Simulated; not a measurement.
# Angle-resolved view of monolayer SiS2, part 2 of 4

Aim: the bands that angle-resolved photoemission would see on monolayer SiS2, and the vacuum level.

DFT, PBEsol, plane-wave PAW, default files, scalar-relativistic.

So far, gap on the k-mesh (eV): step 2 (relaxation) 3.34.

## (3) Layer-resolved bands, DOS and potential

The main run: bands along the zone's path, the projected DOS and the planar potential.

Input file input.yaml:

```yaml
crystal:
  lattice:
    - [7.94685621, 0.0, 0.0]
    - [0.0, 5.879571175, 0.0]
    - [0.0, 0.0, 18.0191747658]
  atoms:
    - { symbol: S, position: [0.3558961675, 0.6563972442, 0.5831411308] }
    - { symbol: S, position: [0.1441038325, 0.1563972442, 0.5831411308] }
    - { symbol: S, position: [0.8966778337, 0.6912581824, 0.577144978] }
    - { symbol: S, position: [0.6033221663, 0.1912581824, 0.577144978] }
    - { symbol: Si, position: [0.1358991126, 0.8164508416, 0.5398451026] }
    - { symbol: Si, position: [0.3641008874, 0.3164508416, 0.5398451026] }
    - { symbol: Si, position: [0.6358991126, 0.1521512214, 0.4601548974] }
    - { symbol: Si, position: [0.8641008874, 0.6521512214, 0.4601548974] }
    - { symbol: S, position: [0.3966778337, 0.2773438806, 0.422855022] }
    - { symbol: S, position: [0.1033221663, 0.7773438806, 0.422855022] }
    - { symbol: S, position: [0.8558961675, 0.3122048188, 0.4168588692] }
    - { symbol: S, position: [0.6441038325, 0.8122048188, 0.4168588692] }
kpoints:
  mp_grid: { grid: [4, 6, 1] }
scf:
  occupations: { method: fermi_dirac, width: 0.02 }
  n_extra_bands: 17
hamiltonian:
  xc: pbesol
  pseudopotentials: { kind: paw }
output:
  forces: true
  write_potential: true
  volumetric_format: []
  efg: { contact_densities: true }
  dos:
    projected: true
    de: 0.05
    e_range: [-30, 12]
    method: { smearing: { sigma: 0.12, scheme: gaussian } }
  eigenstates:
    kpoints:
      - [0.5, 0.0, 0.0]
      - [0.4375, 0.0, 0.0]
      - [0.375, 0.0, 0.0]
      - [0.3125, 0.0, 0.0]
      - [0.25, 0.0, 0.0]
      - [0.1875, 0.0, 0.0]
      # [... 28 more points ...]
      - [0.5, 0.1, 0.0]
      - [0.5, 0.05, 0.0]
    e_range: [-8.0, 6.0]
    unfold:
      supercell_matrix: [[1, 0, 0], [0, 1, 0], [0, 0, 1]]
      layers:
        axis: 3
        edges: [0.194874, 0.428463, 0.466702, 0.533298, 0.571536, 0.805126]
```

On the command line:

```
$ dft run input.yaml --threads 4 --pin off --max-ram 12288MiB --backend cpu --events-out ev --progress --plain --runs-dir out
```

Numbers of over 12 decimals in the logs are rounded to 6 here.

What it wrote:

```text
[...]
Crystal: 12 atoms, lattice volume = 841.930 Å³
Basis set: ecut = 420 eV, 16481 PW (Γ), exchange–correlation on 108×80×250 points (8 copies of the dense FFT grid, shifted against one another)
Bands: 49, of which v1, the nominal top of the filled ones, is band 32 counted from 1 (31 counted from 0)
Symmetry: 4 space group operations
[...]
k-points: 12 of 24
[...]
SCF iter   1: F=—  HF=-9573.022813 eV  |F-HF|=—  |Δ(HF+E_count)|=         —  Δρ=2.15e-3  dr2=5.73e-2  ethr=1.77e-3  ⟨swp⟩=9.1  Hψ=3488  notcnv=0  defer=32
[...]
SCF iter   7: F=-9573.011193 eV  HF=-9573.011193 eV  |F-HF|=8.16e-9  |Δ(HF+E_count)|=   1.66e-7  Δρ=9.71e-7  dr2=1.08e-8  ethr=1.56e-10  ⟨swp⟩=23.8  Hψ=5881  notcnv=0
SCF 1 converged in 7 iterations: F = -9573.011193 eV  dr2 = 1.08e-8
[...]
NSCF: frozen V_eff on 36 k-points
[...]
SCF converged after 7 iterations
Free energy (F): -9573.011193 eV
[...]
Internal energy: -9573.011193 eV  (E = F + TS)
E sigma→0 (E₀):  -9573.011193 eV
Fermi energy:    -1.711486 eV
[...]
--- Forces (eV/Å), atoms counted from 1 ---
  atom   1  S     -0.01626229     0.01011991     0.02240527
  atom   2  S      0.01626229     0.01011991     0.02240527
  atom   3  S      0.00600161     0.00468578     0.02690297
  atom   4  S     -0.00600161     0.00468578     0.02690297
  atom   5  Si     0.01479680     0.00221806     0.01780696
  atom   6  Si    -0.01479680     0.00221806     0.01780696
  atom   7  Si     0.01479680    -0.00221806    -0.01780696
  atom   8  Si    -0.01479680    -0.00221806    -0.01780696
  atom   9  S      0.00600161    -0.00468578    -0.02690297
  atom  10  S     -0.00600161    -0.00468578    -0.02690297
  atom  11  S     -0.01626229    -0.01011991    -0.02240527
  atom  12  S      0.01626229    -0.01011991    -0.02240527
  max |Σ_I F_I| component: 1.73e-17 eV/Å
--- PAW observables at the nuclei: V_zz in 10²¹ V/m², potentials from the cell's mean, atoms counted from 1 ---
  atom   1  S  V_zz =   -13.613715   η = 0.7461   by run symmetry: allowed
            electrostatic potential = -1623.071197 V   contact ρ = 19701.839841 e/Å³
  atom   2  S  V_zz =   -13.613715   η = 0.7461   by run symmetry: allowed
            electrostatic potential = -1623.071197 V   contact ρ = 19701.839841 e/Å³
  atom   3  S  V_zz =   -12.796117   η = 0.6438   by run symmetry: allowed
            electrostatic potential = -1623.062291 V   contact ρ = 19702.566934 e/Å³
  atom   4  S  V_zz =   -12.796117   η = 0.6438   by run symmetry: allowed
            electrostatic potential = -1623.062291 V   contact ρ = 19702.566934 e/Å³
  atom   5  Si V_zz =    +0.779065   η = 0.4899   by run symmetry: allowed
            electrostatic potential = -1347.197689 V   contact ρ = 12759.136510 e/Å³
  atom   6  Si V_zz =    +0.779065   η = 0.4899   by run symmetry: allowed
            electrostatic potential = -1347.197689 V   contact ρ = 12759.136510 e/Å³
  atom   7  Si V_zz =    +0.779065   η = 0.4899   by run symmetry: allowed
            electrostatic potential = -1347.197689 V   contact ρ = 12759.136510 e/Å³
  atom   8  Si V_zz =    +0.779065   η = 0.4899   by run symmetry: allowed
            electrostatic potential = -1347.197689 V   contact ρ = 12759.136510 e/Å³
  atom   9  S  V_zz =   -12.796117   η = 0.6438   by run symmetry: allowed
            electrostatic potential = -1623.062291 V   contact ρ = 19702.566934 e/Å³
  atom  10  S  V_zz =   -12.796117   η = 0.6438   by run symmetry: allowed
            electrostatic potential = -1623.062291 V   contact ρ = 19702.566934 e/Å³
  atom  11  S  V_zz =   -13.613715   η = 0.7461   by run symmetry: allowed
            electrostatic potential = -1623.071197 V   contact ρ = 19701.839841 e/Å³
  atom  12  S  V_zz =   -13.613715   η = 0.7461   by run symmetry: allowed
            electrostatic potential = -1623.071197 V   contact ρ = 19701.839841 e/Å³
--- Band table (eV; the first three rows and the last of 12) ---
  k-point 0: bands = [... 28 lower, -3.7084, -3.7036, -3.6579, -3.5579, 0.0833, 0.4417, 0.6177, 0.8082, ... 13 higher]
  k-point 1: bands = [... 28 lower, -3.9109, -3.7787, -3.6772, -3.6630, 0.1152, 0.4646, 0.5057, 0.8952, ... 13 higher]
  k-point 2: bands = [... 28 lower, -3.7805, -3.7634, -3.6719, -3.6262, 0.0408, 0.2020, 0.3785, 0.8143, ... 13 higher]
  k-point 11: bands = [... 28 lower, -3.7266, -3.7266, -3.3952, -3.3952, 0.6116, 0.6116, 0.7090, 0.7090, ... 13 higher]
```

The job ended after 42 s (4 threads of AMD EPYC 7R43, shared host; peak memory 1.8 GiB).

This step gave:

| Property | Result |
| --- | --- |
| free energy | -9573.0112 eV |
| Fermi energy | -1.711 eV |
| gap on the k-mesh | 3.331 eV |
| zero of energy | valence-band maximum |
| share of occupied states in no projected shell | 0.0162 of the occupied states in the window |
| ionisation potential, upper face | 6.567 eV |
| upper vacuum level less the lowest empty level (Kohn–Sham affinity) | 3.274 eV |
| ionisation potential, lower face | 6.567 eV |
| gap on the path | 3.293 eV |

A(k,E), total over k along the path and E. Zero: valence-band maximum.

Ten even steps from '_' (0.23 eV⁻¹) to '@' (6.58 eV⁻¹), each cell a mean:
```
**######**************************##********++++==========++++++++++******
**########%%%%%%@@%%%%####****++++++++++++++****************######%%####**
########################################********##########****++++++**####
++++++==============++++********++++++++++++++==--::::::::--++********++++
************++++++++++======------============++**##%%%%####**++**********
::::::::----==============++++============++++++++============----::::::::
______________..................::::::::::....____________________________
__________________________________________________________________________
__________________________________________________________________________
__________________________________________________________________________
__________________________________________________________________________
::::::::::::--------::::::::::::------------================--------::::::
%%%%%%%%%%%%%%%%%%%%@@@@@@@@@@@@%%%%%%%%########****************######%%%%
########******++++++++++++++++======----====++++++********************####
%%%%%%%%%%%%####################%%%%%%%%%%####****++++****##%%%%@@%%%%%%%%
::::----==++++********************######################**++==----::::::::
====------::::........::::------========------::::::::::::----============
++++++++++==============================++++++************++++++++++++++++
========++++++******++++++++++============================================
====--------------------::::::::::::::::::::::::::::::::::::::--------====
------------------::::::::......______________............::::------------
______________..........::::::::::------------------::::::::....__________
```
Columns: k along the path (Å⁻¹) from 0 to 1.86; rows upwards: E (eV) from -6.02 to 6.88.

A(k,E), top over k along the path and E. Zero: valence-band maximum.

Ten even steps from '0' (0.06 eV⁻¹) to '9' (1.82 eV⁻¹), each cell a mean:
```
7776665555666666676666554444556666777
6677778888776554444445555555556677766
6666666666666666666655556666655444566
5544444444455555544445432212234555555
5556555444443333333333455677665555555
2222233333344444433344444333333332222
0000000011000011122211100000000000000
0000000000000000000000000000000000000
0000000000000000000000000000000000000
0000000000000000000000000000000000000
0000000000000000000000000000000000000
2222222332222222333334444444443333222
8887888888999999888887776666666677788
7777666555555554443444556666666666677
8888888777777778888887766666778999988
2233455666666666666777777777654332222
4433221111112233333333222222233344444
4444443333333333333444445555544444444
3334445555544444333333444444444444333
3333322222222222222222222222222223333
3333333222222111000000011111122333333
0000000111111222233333333332221100000
```
Columns: k along the path (Å⁻¹) from 0 to 1.86; rows upwards: E (eV) from -6.02 to 6.88.

A(k,E), middle over k along the path and E. Zero: valence-band maximum.

Ten even steps from '_' (0.04 eV⁻¹) to '@' (1.47 eV⁻¹), each cell a mean:
```
====================++++++++++++****##******++++==============------======
******######%%%%%%%%####******++++++++++****##########################****
%%%%%%%%%%%%%%%%%%%%%%############%%%%%%######%%%%@@@@@@@@%%##******##%%%%
**++++++++++++++++++++**********++++==++++++++==--::::::--==++************
******##**++++============------------------==++**%%%%%%%%##**************
------------============++++++++==========++++++++==----========----------
____________....................::::::::::....____________________________
__________________________________________________________________________
__________________________________________________________________________
__________________________________________________________________________
__________________________________________________________________________
..........................................................................
------------====================------------------------------------------
------------------------::::::::::::::::::::::----------------------------
++++++++++++++====================++==========------------==++++++++++++++
..::::::----============================================----::::..........
------::::................::::------------::::::..........::::::----------
========------------------------==========++++++**********++++============
------======++++++++++++++++++++====================================------
----------------------------::::::::::::::::::::::::::::::::::------------
--====--------------::::::......________________________....::::----------
____________..........::::::::::................................__________
```
Columns: k along the path (Å⁻¹) from 0 to 1.86; rows upwards: E (eV) from -6.02 to 6.88.

Peaks of A(k,E) at the labelled points: for each region the eleven nearest the zero at most, each over 6 % of that point's highest, and the highest may be left out; weight and spread sum the levels within three half widths or 0.3 eV, so near peaks share levels. Peaks of the spectral function, the first 40 of 132 rows:

| point | weight on | E (eV) | A (1/eV) | weight near the peak | rms spread of levels (eV) |
| --- | --- | --- | --- | --- | --- |
| X | total | -5.1 | 3.633 | 2 | 0 |
| X | total | -4.44 | 3.931 | 2 | 0 |
| X | total | -3.74 | 4.486 | 4 | 0.185 |
| X | total | -3.42 | 4.503 | 4 | 0.185 |
| X | total | -2.72 | 3.983 | 2 | 0 |
| X | total | -1.4 | 7.487 | 6 | 0.173 |
| X | total | -0.66 | 7.213 | 6 | 0.219 |
| X | total | -0.24 | 4.598 | 6 | 0.219 |
| X | total | 4.02 | 4.287 | 4 | 0.189 |
| X | total | 4.36 | 4.603 | 6 | 0.379 |
| X | total | 4.94 | 4.79 | 6 | 0.387 |
| X | top | -5.1 | 1.029 | 0.582 | 0 |
| X | top | -4.44 | 0.864 | 0.418 | 0 |
| X | top | -3.74 | 1.121 | 0.965 | 0.184 |
| X | top | -3.42 | 1.063 | 0.965 | 0.184 |
| X | top | -2.72 | 1.049 | 0.529 | 0 |
| X | top | -1.4 | 2.125 | 1.728 | 0.174 |
| X | top | -0.66 | 1.937 | 1.645 | 0.222 |
| X | top | -0.22 | 1.307 | 1.645 | 0.222 |
| X | top | 4.02 | 1.108 | 1.013 | 0.189 |
| X | top | 4.36 | 1.139 | 1.496 | 0.38 |
| X | top | 4.94 | 1.171 | 1.484 | 0.389 |
| X | middle | -4.44 | 0.801 | 0.41 | 0 |
| X | middle | -3.74 | 0.762 | 0.687 | 0.185 |
| X | middle | -3.4 | 0.8 | 0.687 | 0.185 |
| X | middle | -2.72 | 0.717 | 0.368 | 0 |
| X | middle | -1.7 | 0.856 | 0.855 | 0.18 |
| X | middle | -1.4 | 0.976 | 0.855 | 0.18 |
| X | middle | -0.66 | 0.817 | 0.638 | 0.215 |
| X | middle | -0.24 | 0.48 | 0.638 | 0.215 |
| X | middle | 4.02 | 1.183 | 1.01 | 0.186 |
| X | middle | 4.36 | 1.024 | 1.438 | 0.385 |
| X | middle | 4.94 | 1.087 | 1.421 | 0.389 |
| Γ | total | -5.26 | 2.586 | 2 | 0.128 |
| Γ | total | -4.22 | 5.237 | 4 | 0.174 |
| Γ | total | -3.86 | 3.851 | 6 | 0.322 |
| Γ | total | -3.6 | 3.941 | 4 | 0.272 |
| Γ | total | -2.02 | 6.337 | 7 | 0.293 |
| Γ | total | -1.54 | 5.679 | 6 | 0.251 |
| Γ | total | -0.74 | 6.102 | 7 | 0.25 |

The DOS has structure finer than the step of the table below, so its rows give means over 1 eV, whole bins alone (the curve runs from -15.9 to 6.45 eV). Peaks (eV: height): total -11.7: 19.1, -1.5: 15.4, -0.6: 14.6, -0.3: 15.9; S 3p -2.3: 6.93, -1.5: 13.7, -0.6: 13.6, -0.3: 15.1; S 3s -13.6: 3.40, -12.4: 3.78, -11.7: 14.3; Si 3p -11.7: 4.38, -4.3: 3.62, 5.2: 5.07, 5.9: 5.37; Si 3s -13.7: 1.96, -7.2: 1.35, -6.7: 1.78, 4.1: 3.19.

DOS against E, zero at the valence-band maximum; means over each step; values in states/eV/cell:

| E (eV) | total | S 3p | S 3s | Si 3p | Si 3s |
| --- | --- | --- | --- | --- | --- |
| -15 | 2.0e-5 | 0 | 0 | 0 | 7.5e-6 |
| -14 | 3.35 | 0.247 | 1.77 | 0.227 | 1.07 |
| -13 | 2.27 | 0.123 | 1.34 | 0.353 | 0.447 |
| -12 | 9.14 | 0.147 | 6.67 | 2.03 | 0.232 |
| -11 | 1.24 | 0.0131 | 0.979 | 0.240 | 0.00159 |
| -10 | 0 | 0 | 0 | 0 | 0 |
| -9 | 0 | 0 | 0 | 0 | 0 |
| -8 | 0.683 | 0.298 | 0.0255 | 0.0281 | 0.322 |
| -7 | 2.83 | 1.23 | 0.335 | 0.173 | 1.05 |
| -6 | 2.34 | 1.05 | 0.547 | 0.169 | 0.536 |
| -5 | 2.62 | 1.27 | 0.639 | 0.296 | 0.369 |
| -4 | 8.02 | 4.79 | 0.505 | 2.49 | 0.0896 |
| -3 | 5.15 | 3.45 | 0.228 | 1.31 | 0.0678 |
| -2 | 9.91 | 8.06 | 0.500 | 1.09 | 0.0515 |
| -1 | 9.36 | 8.65 | 0.151 | 0.285 | 0.0297 |
| 0 | 7.09 | 6.77 | 0.0355 | 0.106 | 0.0188 |
| 1 | 0 | 0 | 0 | 0 | 0 |
| 2 | 0 | 0 | 0 | 0 | 0 |
| 3 | 0.729 | 0.182 | 0.0536 | 0.274 | 0.114 |
| 4 | 8.04 | 2.75 | 0.413 | 1.85 | 1.90 |
| 5 | 8.23 | 2.28 | 0.460 | 3.00 | 0.612 |

This run's widths, added to any smearing of the DOS itself: Gaussian 0.35 eV, Lorentzian 0.2 eV plus 0.03 an eV of depth. Intensity against binding energy, zero at the valence-band maximum; values in % of the maximum within 13 eV:

| binding energy (eV) | 21.2 eV | 60 eV | 100 eV | 1486.7 eV | 5414.7 eV |
| --- | --- | --- | --- | --- | --- |
| -1 | 2.75 | 2.97 | 2.92 | 1.44 | 0.603 |
| 0 | 55.8 | 55.6 | 55.6 | 24.5 | 7.71 |
| 1 | 60.7 | 62.2 | 61.8 | 28.2 | 9.92 |
| 2 | 62.2 | 71.2 | 68.8 | 34.9 | 15.7 |
| 3 | 28.6 | 36.8 | 34.4 | 17.2 | 7.94 |
| 4 | 38.0 | 53.5 | 49.1 | 26.0 | 13.4 |
| 5 | 12.9 | 23.0 | 20.3 | 17.9 | 13.9 |
| 6 | 9.89 | 19.4 | 16.8 | 16.7 | 13.6 |
| 7 | 10.6 | 20.8 | 17.7 | 17.5 | 13.9 |
| 8 | 3.41 | 6.97 | 5.89 | 5.92 | 4.77 |
| 9 | 0.694 | 2.58 | 2.13 | 2.71 | 2.48 |
| 10 | 0.383 | 3.97 | 3.17 | 4.85 | 4.71 |
| 11 | - | 19.3 | 15.2 | 25.3 | 25.3 |
| 12 | - | 62.8 | 49.2 | 81.7 | 81.5 |
| 13 | - | 24.6 | 19.2 | 31.3 | 30.8 |
| 14 | - | 24.8 | 19.3 | 31.9 | 31.2 |
| 15 | - | 3.79 | 2.96 | 4.81 | 4.69 |

Maxima picked by a test of local sharpness, so broad peaks and shoulders can be missing; peaks within 0.45 eV of a curve's cut are left out. Valence peaks, by row:

| photon energy (eV) | binding energy (eV) | height (% of the maximum within 13 eV) | main shell | its share (%) |
| --- | --- | --- | --- | --- |
| 21.2 | 6.724 | 11.91 | S 3p | 90.3 |
| 21.2 | 5.424 | 17.72 | S 3p | 93.92 |
| 21.2 | 3.624 | 41.69 | S 3p | 94.8 |
| 21.2 | 1.574 | 87.46 | S 3p | 99.07 |
| 21.2 | 0.4242 | 100 | S 3p | 99.71 |
| 60 | 13.67 | 30.85 | S 3s | 63.45 |
| 60 | 11.72 | 76.07 | S 3s | 82.81 |
| 60 | 6.724 | 23.35 | S 3p | 44.82 |
| 60 | 5.424 | 34.64 | S 3p | 46.69 |
| 60 | 3.674 | 56.68 | S 3p | 67.54 |
| 60 | 1.624 | 94.12 | S 3p | 88.82 |
| 60 | 0.4242 | 100 | S 3p | 96.86 |
| 100 | 13.67 | 23.97 | S 3s | 64.52 |
| 100 | 11.72 | 59.65 | S 3s | 83.45 |
| 100 | 6.724 | 19.93 | S 3p | 52.94 |
| 100 | 5.424 | 30.21 | S 3p | 53.96 |
| 100 | 3.674 | 52.3 | S 3p | 73.79 |
| 100 | 1.574 | 92.39 | S 3p | 91.82 |
| 100 | 0.4242 | 100 | S 3p | 97.64 |
| 1487 | 13.67 | 39.42 | S 3s | 75.83 |
| 1487 | 11.72 | 100 | S 3s | 96.14 |
| 1487 | 6.724 | 19.67 | Si 3s | 41.55 |
| 1487 | 5.424 | 30.05 | S 3s | 54.56 |
| 1487 | 4.224 | 26.79 | S 3p | 54.6 |
| 1487 | 3.774 | 26.39 | S 3p | 61.3 |
| 1487 | 1.624 | 44.75 | S 3p | 80.41 |
| 1487 | 0.4242 | 44.15 | S 3p | 94.39 |
| 5415 | 13.67 | 38.46 | S 3s | 79.36 |
| 5415 | 11.72 | 100 | S 3s | 98.17 |
| 5415 | 6.724 | 15.74 | Si 3s | 47.73 |
| 5415 | 5.424 | 24.58 | S 3s | 68.13 |
| 5415 | 4.274 | 14.57 | S 3s | 62.52 |
| 5415 | 1.674 | 18.41 | S 3p | 54.44 |
| 5415 | 0.4742 | 14.12 | S 3p | 83.24 |

[end of part 2 of 4]

[Logs are printed without paths, hosts, clocks, repeated set-up lines and the standing remarks that a program may print on its own settings, such as how far it seeks lower states.]

[Hosts, paths, dates, database ids (printed as entryN), source tags and the programs' standing remarks are cut or masked in the printed files.]

[Maps of the electrostatic potential energy from the program leave out the sawtooth potential of an applied field or a dipole correction, so their vacuum need not be flat; work functions include it.]
